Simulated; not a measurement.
## Where V_S puts its levels in the gap of MgSc2S4 (Fd-3m)

Charge states of V_S in MgSc2S4 (Fd-3m), set against the band edges. Model: a cell of 56 host atoms with 1 S taken out.

Calculated with an electronic-structure code; place-levels on PBEsol runs: charge-transition levels and formation energies with image-charge correction and potential alignment at the atomic sites.

## Step 1: The starting structure

The cell holds 55 atoms: 8 Mg, 16 Sc and 31 S. Its edges and angles: a = 10.581 Å, b = 10.581 Å, c = 10.581 Å, α = 90.0°, β = 90.0°, γ = 90.0°. It derives from MgSc2S4 (space group Fd-3m). Nearest the centre at fractional (0.383, 0.617, 0.617): Mg6 at 2.44 Å, Sc12 at 2.56 Å, Sc13 at 2.56 Å, Sc18 at 2.56 Å, S54 at 3.50 Å, S39 at 3.50 Å, S40 at 3.50 Å, S47 at 3.74 Å.

Screening for the image-charge correction: ε∞ = 6.61, ε0 = 15.67, from a response run on this crystal (DFPT, PBEsol) at that run's own cell.

The cell's shortest repeat is 10.6 Å.

## Step 2: What was run first

Levels follow from differences of total energies between charge states, each relaxed by itself.

Random displacements of about 0.05 Å break the site symmetry at the start, so that the relaxation can reach a distorted minimum if there is one. Forces are taken at one point at (¼, ¼, ¼). The cell holds 1 electron more than the neutral one, with a uniform background that keeps it neutral on the whole. The electron count is odd, so at least one spin is unpaired; this run locks the moment at 1 μB.

The sampling was tested on the host first: at the k-points planned (1x1x1 shifted 0.25 0.25 0.25) its energy lies 0.000 eV an atom from the dense-mesh value, under the bound of 0.02 eV set for this test; that bounds the host's error, not the defect's.

One state's input; the others differ in charge, spin, start and seed, and in occupations where the table says so.

qm1_M1.relax/input.yaml reads:

```yaml
crystal:
  lattice:
    - [10.58071308, 0.0, 0.0]
    - [0.0, 10.58071308, 0.0]
    - [0.0, 0.0, 10.58071308]
  atoms:
    - { symbol: Mg, position: [0.0, 0.0, 0.0] }
    - { symbol: Mg, position: [0.0, 0.5, 0.5] }
    - { symbol: Mg, position: [0.5, 0.0, 0.5] }
    - { symbol: Mg, position: [0.5, 0.5, 0.0] }
[... 1 atom line left out ...]
    - { symbol: Mg, position: [0.25, 0.75, 0.75] }
[... 5 atom lines left out ...]
    - { symbol: Sc, position: [0.625, 0.625, 0.625] }
    - { symbol: Sc, position: [0.375, 0.375, 0.625] }
[... 4 atom lines left out ...]
    - { symbol: Sc, position: [0.375, 0.625, 0.375] }
[... 4 atom lines left out ...]
    - { symbol: Sc, position: [0.625, 0.375, 0.375] }
[... 4 atom lines left out ...]
    - { symbol: S, position: [0.36691722, 0.36691722, 0.86691722] }
    - { symbol: S, position: [0.36691722, 0.86691722, 0.36691722] }
[... 7 atom lines left out ...]
    - { symbol: S, position: [0.11691722, 0.61691722, 0.88308278] }
[... 1 atom line left out ...]
    - { symbol: S, position: [0.61691722, 0.61691722, 0.38308278] }
    - { symbol: S, position: [0.38308278, 0.38308278, 0.38308278] }
    - { symbol: S, position: [0.38308278, 0.88308278, 0.88308278] }
[... 2 atom lines left out ...]
    - { symbol: S, position: [0.13308278, 0.36691722, 0.63308278] }
[... 2 atom lines left out ...]
    - { symbol: S, position: [0.63308278, 0.86691722, 0.63308278] }
[... 1 atom line left out ...]
    - { symbol: S, position: [0.13308278, 0.63308278, 0.36691722] }
[... 1 atom line left out ...]
    - { symbol: S, position: [0.63308278, 0.63308278, 0.86691722] }
[... 1 atom line left out ...]
    - { symbol: S, position: [0.11691722, 0.88308278, 0.61691722] }
    - { symbol: S, position: [0.61691722, 0.38308278, 0.61691722] }
    - { symbol: S, position: [0.61691722, 0.88308278, 0.11691722] }
  host:
    repeats: [1, 1, 1]
    atoms:
      - { symbol: Mg, position: [0.0, 0.0, 0.0] }
      - { symbol: Mg, position: [0.0, 0.5, 0.5] }
      # ... 54 more atoms of the perfect host
total_charge: -1
basis:
  ecutwfc: 420
  xc_grid: 2
hamiltonian:
  xc: pbesol
kpoints:
  mp_grid: { grid: [1, 1, 1], shift: [0.25, 0.25, 0.25] }
magnetization:
  spin_polarized: true
  initial_magnetization: 1
  spin_locking: { lock_magnetization: hard }
scf:
  occupations: { method: fixed }
  max_iter: 60
output:
  forces: true
  charged_corrections:
    epsilon: 6.61
    static_epsilon: 15.67
    defect_position: [0.383083, 0.616917, 0.616917]
relax:
  f_tol: 0.02
  max_steps: 80
  random_displacement: { amplitude: 0.05, seed: 6359 }
checkpoint:
  write: "../qm1_M1.relax.run"
  compress: false
  write_wavefunctions: true
  write_every: 100000
```

The run is started by

```sh
$ dft run input.yaml --threads 4 --pin off --max-ram 7536MiB --backend cpu --events-out ev --progress --plain --runs-dir out
```

Defect states can disperse in a cell of this size, so the energy is taken again at a 2×2×2 shifted mesh, on the relaxed structure.

The run of this state that the levels use, under PBEsol:

qm1_M1.point/input.yaml reads:

```yaml
crystal:
  checkpoint: "../qm1_M1.relax.run"
  host: checkpoint
total_charge: -1
basis:
  ecutwfc: 420
  xc_grid: 2
hamiltonian:
  xc: pbesol
kpoints:
  mp_grid: { grid: [2, 2, 2], shift: [0.5, 0.5, 0.5] }
magnetization:
  spin_polarized: true
  initial_magnetization: 1
  spin_locking: { lock_magnetization: hard }
scf:
  occupations: { method: fermi_dirac, width: 0.01 }
  max_iter: 60
output:
  forces: true
  eigenvalues: true
  charged_corrections:
    epsilon: 6.61
    static_epsilon: 15.67
    defect_position: [0.383083, 0.616917, 0.616917]
  eigenstates: { localisation: true }
  populations: true
  efg: {}
checkpoint:
  read: "../qm1_M1.relax.run"
  write: "../qm1_M1.point.run"
  compress: false
  write_wavefunctions: false
  write_every: 100000
```

Relaxations under PBEsol at one point at (¼, ¼, ¼); times on 4 threads of Arm Neoverse V2, shared host:

| charge | moment (μB) | occupations | outcome | steps | largest displacement against the far atoms (Å) | time |
| --- | --- | --- | --- | --- | --- | --- |
| −1 | 1 | fixed | converged | 6 | 0.64 | 2.3 min |
| 0 | 0 | fixed | converged | 7 | 0.63 | 76 s |
| +1 | 1 | fixed | converged | 4 | 0.22 | 1.7 min |
| +2 | 0 | fixed | converged | 14 | 1.65 | 2.5 min |
| 0 | 2 | fixed | converged | 6 | 0.22 | 2.7 min |

Single points under PBEsol at a 2×2×2 shifted mesh; times on 4 threads of Arm Neoverse V2, shared host:

| charge | moment (μB) | occupations | outcome | time |
| --- | --- | --- | --- | --- |
| −1 | 1 | fermi-dirac | converged | 2.8 min |
| 0 | 0 | fermi-dirac | converged | 80 s |
| +1 | 1 | fermi-dirac | converged | 2.4 min |
| +2 | 0 | fermi-dirac | converged | 68 s |
| 0 | 2 | fermi-dirac | converged | 3.2 min |

Distances (Å) from the ideal centre to the nearest atoms after relaxation with PBEsol:

| charge | moment (μB) | 1. | 2. | 3. | 4. | 5. | 6. |
| --- | --- | --- | --- | --- | --- | --- | --- |
| −1 | 1 | Mg 1.81 | Sc 2.61 | Sc 2.61 | Sc 2.61 | S 3.42 | S 3.42 |
| 0 | 0 | Mg 1.83 | Sc 2.59 | Sc 2.61 | Sc 2.61 | S 3.40 | S 3.41 |
| 0 | 2 | Mg 2.36 | Sc 2.76 | Sc 2.77 | Sc 2.77 | S 3.42 | S 3.42 |
| +1 | 1 | Mg 2.41 | Sc 2.75 | Sc 2.77 | Sc 2.77 | S 3.42 | S 3.42 |
| +2 | 0 | Sc 2.91 | Sc 2.92 | Sc 2.93 | S 3.38 | S 3.38 | S 3.39 |

## Step 3: Levels against the band edges, PBEsol

A charged cell interacts with its images and the background, and its potential has another zero than the host's. place-levels removes the first by a point-charge model, screened by the static dielectric constant since the ions have relaxed around the charge, and the second by comparing potentials at atoms far from the defect.

The host is a run of the defect-free crystal in the same cutoffs, grids and k-points, so that basis and sampling errors cancel in part in the differences. Its band edges come from a run of the primitive cell that searches the zone for them. Chemical potentials are energies per atom of S (S12 rings, Pnnm, not the stable S8 form), run with the same functional and cutoff.

levels.point.yaml reads:

```yaml
host:
  run: host.point.run
  levels_from: { run: edges.point.run }
states: [qm1_M1.point.run, q0.point.run, qp1_M1.point.run, qp2.point.run, q0_M2.point.run]
geometry_from:
  qm1_M1.point.run: qm1_M1.relax.run
  q0.point.run: q0.relax.run
  qp1_M1.point.run: qp1_M1.relax.run
  qp2.point.run: qp2.relax.run
  q0_M2.point.run: q0_M2.relax.run
  host.point.run: host.relax.run
chemical_potentials:
  S:
    energy: -884.879081
    dataset: "<sha256 of the dataset>"
epsilon: 6.61
static_epsilon: 15.67
vertical:
  - { from: qm1_M1.point.run, to: qm1_M1.point_neutral.run }
  - { from: qp1_M1.point.run, to: qp1_M1.point_neutral.run }
  - { from: qp2.point.run, to: qp2.point_neutral.run }
```

The run is started by

```sh
$ dft place-levels levels.point.yaml -- --threads 4 --pin off --max-ram 7536MiB
```

Numbers of over 12 decimals in the logs are rounded to 6 here.

Output:

```text
[... repeated set-up lines and file paths are left out, and long positions are rounded to six places ...]
(+2/+1) 1.855 eV above the valence edge, in the conduction band; not on the lower envelope
(+1/0) 1.517 eV above the valence edge, in the conduction band; not on the lower envelope
(0/-1) 1.472 eV above the valence edge (+1.896 eV without the band-filling correction), in the conduction band; not on the lower envelope
(+2/-1) 1.615 eV above the valence edge (+1.756 eV without the band-filling correction), in the conduction band: charges between them are lowest nowhere
formation energy of charge +2: +0.775 eV with the Fermi level at the valence edge
formation energy of charge +1: +2.631 eV with the Fermi level at the valence edge
formation energy of charge 0: +4.148 eV with the Fermi level at the valence edge
formation energy of charge -1: +5.620 eV with the Fermi level at the valence edge
vertical -1 to 0: no energy, since no alignment is typed
  the change from vertical[0].from (qm1_M1.point.run) to vertical[0].to (qm1_M1.point_neutral.run): by its potential at epsilon 6.61 it is spread over the cell along a vector, with an rms radius of about 8.9 Å (5.1 5.1 5.1 Å across the planes of the cell's [...]
vertical +1 to 0: no energy, since no alignment is typed
  the change from vertical[1].from (qp1_M1.point.run) to vertical[1].to (qp1_M1.point_neutral.run): by its spins about the atoms it stands at 0.367 0.635 0.636, with an rms radius of about 4.0 Å (2.3 2.3 2.3 Å across the planes of the cell's vectors); [...]
vertical +2 to 0: no energy, since no alignment is typed
  the change from vertical[2].from (qp2.point.run) to vertical[2].to (qp2.point_neutral.run): by its potential at epsilon 6.61 it stands at 0.071 0.935 0.935, with an rms radius of about 6.7 Å (3.9 3.9 3.9 Å across the planes of the cell's vectors); [...]
  edges by pbesol of host.levels_from (edges.point.run), its mesh sampled to repeats of 37.41 Å (the valence edge +0.133 eV and the conduction edge -0.382 eV from those of the host's own run), gap 1.464 eV; the host is sampled to repeats of 29.93 Å
  the defect's cells are sampled to repeats of 29.93 Å, like sampling
  charge +2: -76623.3294 eV with its correction of +0.038 eV, at epsilon 15.67, aligned at sites: -0.2275 eV, mean over 29 atomic sites at or beyond 5.29 Å from the defect at [0.3831, 0.6169, 0.6169], with +0.001568 for the charge's moments and without [...]
  charge +1: -76615.5473 eV with its correction of -0.051 eV, at epsilon 15.67, aligned at sites: -0.1746 eV, mean over 29 atomic sites at or beyond 5.29 Å from the defect at [0.3831, 0.6169, 0.6169], with +0.000000 for the charge's moments and without [...]
  charge 0: +0.027 eV for its dipole among its images, +0.000 omitted
  charge -1: -76600.2812 eV with its correction of +0.237 eV, at epsilon 15.67, aligned at sites: -0.0887 eV, mean over 29 atomic sites at or beyond 5.29 Å from the defect at [0.3831, 0.6169, 0.6169], with -0.001071 for the charge's moments and without [...]
  charge 0: states[4] (q0_M2.point.run) stands 0.226 eV higher, with a moment of 2.00 μB against 0.00
  of states[3] (qp2.point.run): it parts from the run at its places by a charge that spreads by about 3.9 Å along one vector (1.8 Å or more is wide), by its potential at epsilon 6.61, taken for that of held ions (one typed too small widens it), where the cell [...]
  of states[2] (qp1_M1.point.run): it parts from the run at its places by a charge that spreads by about 2.3 Å along one vector (1.8 Å or more is wide), by the spins about the atoms, where the cell does not tell a trapped carrier from a band state. [...]
  of states[0] (qm1_M1.point.run): it parts from the run at its places by a charge that spreads by about 5.1 Å along one vector (1.8 Å or more is wide), by its potential at epsilon 6.61, taken for that of held ions (one typed too small widens it), where the [...]
  of states[4] (q0_M2.point.run): its displacements don't fall off away from the defect: farther atoms stand 0.01 Å off the host's places. [...]
  of vertical[0].from (qm1_M1.point.run): it parts from the run at its places by a charge that spreads by about 5.1 Å along one vector (1.8 Å or more is wide), by its potential at epsilon 6.61, taken for that of held ions (one typed too small widens it), [...]
  of vertical[1].from (qp1_M1.point.run): it parts from the run at its places by a charge that spreads by about 2.3 Å along one vector (1.8 Å or more is wide), by the spins about the atoms, where the cell does not tell a trapped carrier from a band state. [...]
  of vertical[2].from (qp2.point.run): it parts from the run at its places by a charge that spreads by about 3.9 Å along one vector (1.8 Å or more is wide), by its potential at epsilon 6.61, taken for that of held ions (one typed too small widens it), where [...]
  vertical[2].to (qp2.point_neutral.run): levels filled in part (TS 0.014 eV): its energy is of no whole electron's
```

The job ended after 0.42 s (4 threads of Arm Neoverse V2, shared host).

Levels between the charges placed, in eV above the valence top:

|  | gap (eV) | (+2/+1) | (+1/0) | (0/−1) |
| --- | --- | --- | --- | --- |
| PBEsol | 1.46 | 1.86 | 1.52 | 1.47 |

Corrections by state:

| charge | moment (μB) | image terms and alignment (eV) | band filling (eV) | ε used | over the lowest of its charge, as the program ranks them, band filling apart (eV) |
| --- | --- | --- | --- | --- | --- |
| +2 | 0.0 | 0.038 | - | 15.67 | 0.000 |
| +1 | 1.0 | -0.051 | - | 15.67 | 0.000 |
| 0 | 0.0 | 0.027 | - | - | 0.000 |
| −1 | 1.0 | 0.237 | -0.424 | 15.67 | 0.000 |
| 0 | 2.0 | 0.000 | - | - | 0.226 |

The charged structures listed were also run neutral, and place-levels reads from each pair, by the potential or the spins, how wide the charge is by which they differ; that can be the carrier of either run.

| charge | rms radius (Å) | spread where it is widest against the cell (Å) | wide from (Å) | reading |
| --- | --- | --- | --- | --- |
| +2 | 6.7 | 3.91 | 1.83 | wide |
| +1 | 4.0 | 2.29 | 1.83 | wide |
| −1 | 8.9 | 5.11 | 1.83 | wide |

The neutral runs of these pairs need not share the spin of the lowest neutral state, and very wide values only mean spread over the cell.

From the program's caveats on the states, each cut to its opening words:

- charge +2: it parts from the run at its places by a charge that spreads by about 3.9 Å along one vector (1.8 Å or more is wide), by its potential at epsilon 6.61, taken [...]
- charge +2: the far atoms show a dipole or second moment of the defect's charge, for which the correction takes or leaves out 0.053 eV: further moments aren't read, and [...]
- charge +1 (1 μB): it parts from the run at its places by a charge that spreads by about 2.3 Å along one vector (1.8 Å or more is wide), by the spins about the atoms, where the [...]
- charge −1 (1 μB): it parts from the run at its places by a charge that spreads by about 5.1 Å along one vector (1.8 Å or more is wide), by its potential at epsilon 6.61, taken [...]
- charge −1 (1 μB): a band-filling correction moves a carrier to the host's band edge, which changes its energy by -0.424 eV
- charge 0 (2 μB): its displacements don't fall off away from the defect: farther atoms stand 0.01 Å off the host's places

Formation energies (eV), elemental references (Δμ(S) = 0.00 eV):

| charge | Fermi level at the valence top | at the conduction bottom |
| --- | --- | --- |
| +2 | 0.78 | 3.70 |
| +1 | 2.63 | 4.09 |
| 0 | 4.15 | 4.15 |
| −1 | 5.62 | 4.16 |

## Step 4: The same at the relaxations' own k-points

The relaxations' own energies give the levels at their sampling, for comparison.

levels.relax_mesh.yaml reads:

```yaml
host:
  run: host.relax.run
  levels_from: { run: edges.relax.run }
states: [qm1_M1.relax.run, q0.relax.run, qp1_M1.relax.run, qp2.relax.run, q0_M2.relax.run]
chemical_potentials:
  S:
    energy: -884.879081
    dataset: "<sha256 of the dataset>"
```

The run is started by

```sh
$ dft place-levels levels.relax_mesh.yaml -- --threads 4 --pin off --max-ram 7536MiB
```

Output:

```text
(+2/+1) 1.852 eV above the valence edge, in the conduction band; not on the lower envelope
(+1/0) 1.515 eV above the valence edge, in the conduction band; not on the lower envelope
[...]
formation energy of charge +2: +0.778 eV with the Fermi level at the valence edge
formation energy of charge +1: +2.630 eV with the Fermi level at the valence edge
formation energy of charge 0: +4.144 eV with the Fermi level at the valence edge
formation energy of charge -1: +5.618 eV with the Fermi level at the valence edge
  edges by pbesol of host.levels_from (edges.relax.run), its mesh sampled to repeats of 37.41 Å (the valence edge +0.132 eV and the conduction edge -0.382 eV from those of the host's own run), gap 1.464 eV; the host is sampled to repeats of 14.96 Å
[... the lines on each state left out ...]
```

The job ended after 0.15 s (4 threads).

Levels between neighbouring charges, in eV above the valence top:

|  | gap (eV) | (+2/+1) | (+1/0) | (0/−1) |
| --- | --- | --- | --- | --- |
| one point at (¼, ¼, ¼) | 1.46 | 1.85 | 1.51 | 1.47 |
| a 2×2×2 shifted mesh | 1.46 | 1.86 | 1.52 | 1.47 |

Going from one point at (¼, ¼, ¼) to a 2×2×2 shifted mesh moves the levels that carry no band-filling term by up to 0.00 eV and formation energies against the elements by up to 0.00 eV; band-filling terms, which differ between samplings, are in these energies.

## Step 5: Results

```
gap of the host                                                             : 1.46 eV (PBEsol)
level (plus 2/plus 1)                                                       : 1.86 eV above the valence top, past the conduction bottom, not a change between lowest states
level (plus 1/0)                                                            : 1.52 eV above the valence top, past the conduction bottom, not a change between lowest states
level (0/minus 1)                                                           : 1.47 eV above the valence top, past the conduction bottom, not a change between lowest states (1.90 eV above the valence top without the band-filling term)
lowest of the charges placed, just above the valence top (0.02 eV)          : +2
lowest of the charges placed, just below the conduction bottom (0.02 eV)    : +2
lowest formation energy at mid-gap of the charges run, elemental references : 2.24 eV
```

Of the charges placed (−1, 0, +1 and +2), +2 is the lowest from 0.02 eV above the valence top to 0.02 eV below the conduction bottom, a gap of 1.46 eV. Charges above +2 were not placed, so these runs say nothing of levels that involve them. States placed: +2 at 0 μB; +1 at 1 μB; 0 at 0 μB and 2 μB; −1 at 1 μB. Other spin states or structures, where not listed, weren't placed. The program finds carriers beyond a band edge of the host and adds a band-filling term at charge −1 (-0.42 eV); steps to such a charge show no bound level, and a defect level inside a band would be read the same way. Going from one point at (¼, ¼, ¼) to a 2×2×2 shifted mesh moves the levels that carry no band-filling term by up to 0.00 eV and formation energies against the elements by up to 0.00 eV; band-filling terms, which differ between samplings, are in these energies. Limits: PBEsol makes the gap too small and tends to spread out bound carriers.

[Logs are printed without paths, hosts, clocks, repeated set-up lines and the standing remarks that a program may print on its own settings, such as how far it seeks lower states.]

[Hosts, paths, dates, database ids (printed as entryN), source tags and the programs' standing remarks are cut or masked in the printed files.]

[Where a table of states has a column of steps, it counts the stored structures, which are thinned; the runs took as many ionic steps or more.]

[A defect's name tells the site on which it was built; relaxed atoms can leave that site.]

[For some hosts the program warned that the k-mesh of the response run may be too coarse for force constants and the static dielectric constant; such warnings are not shown here.]
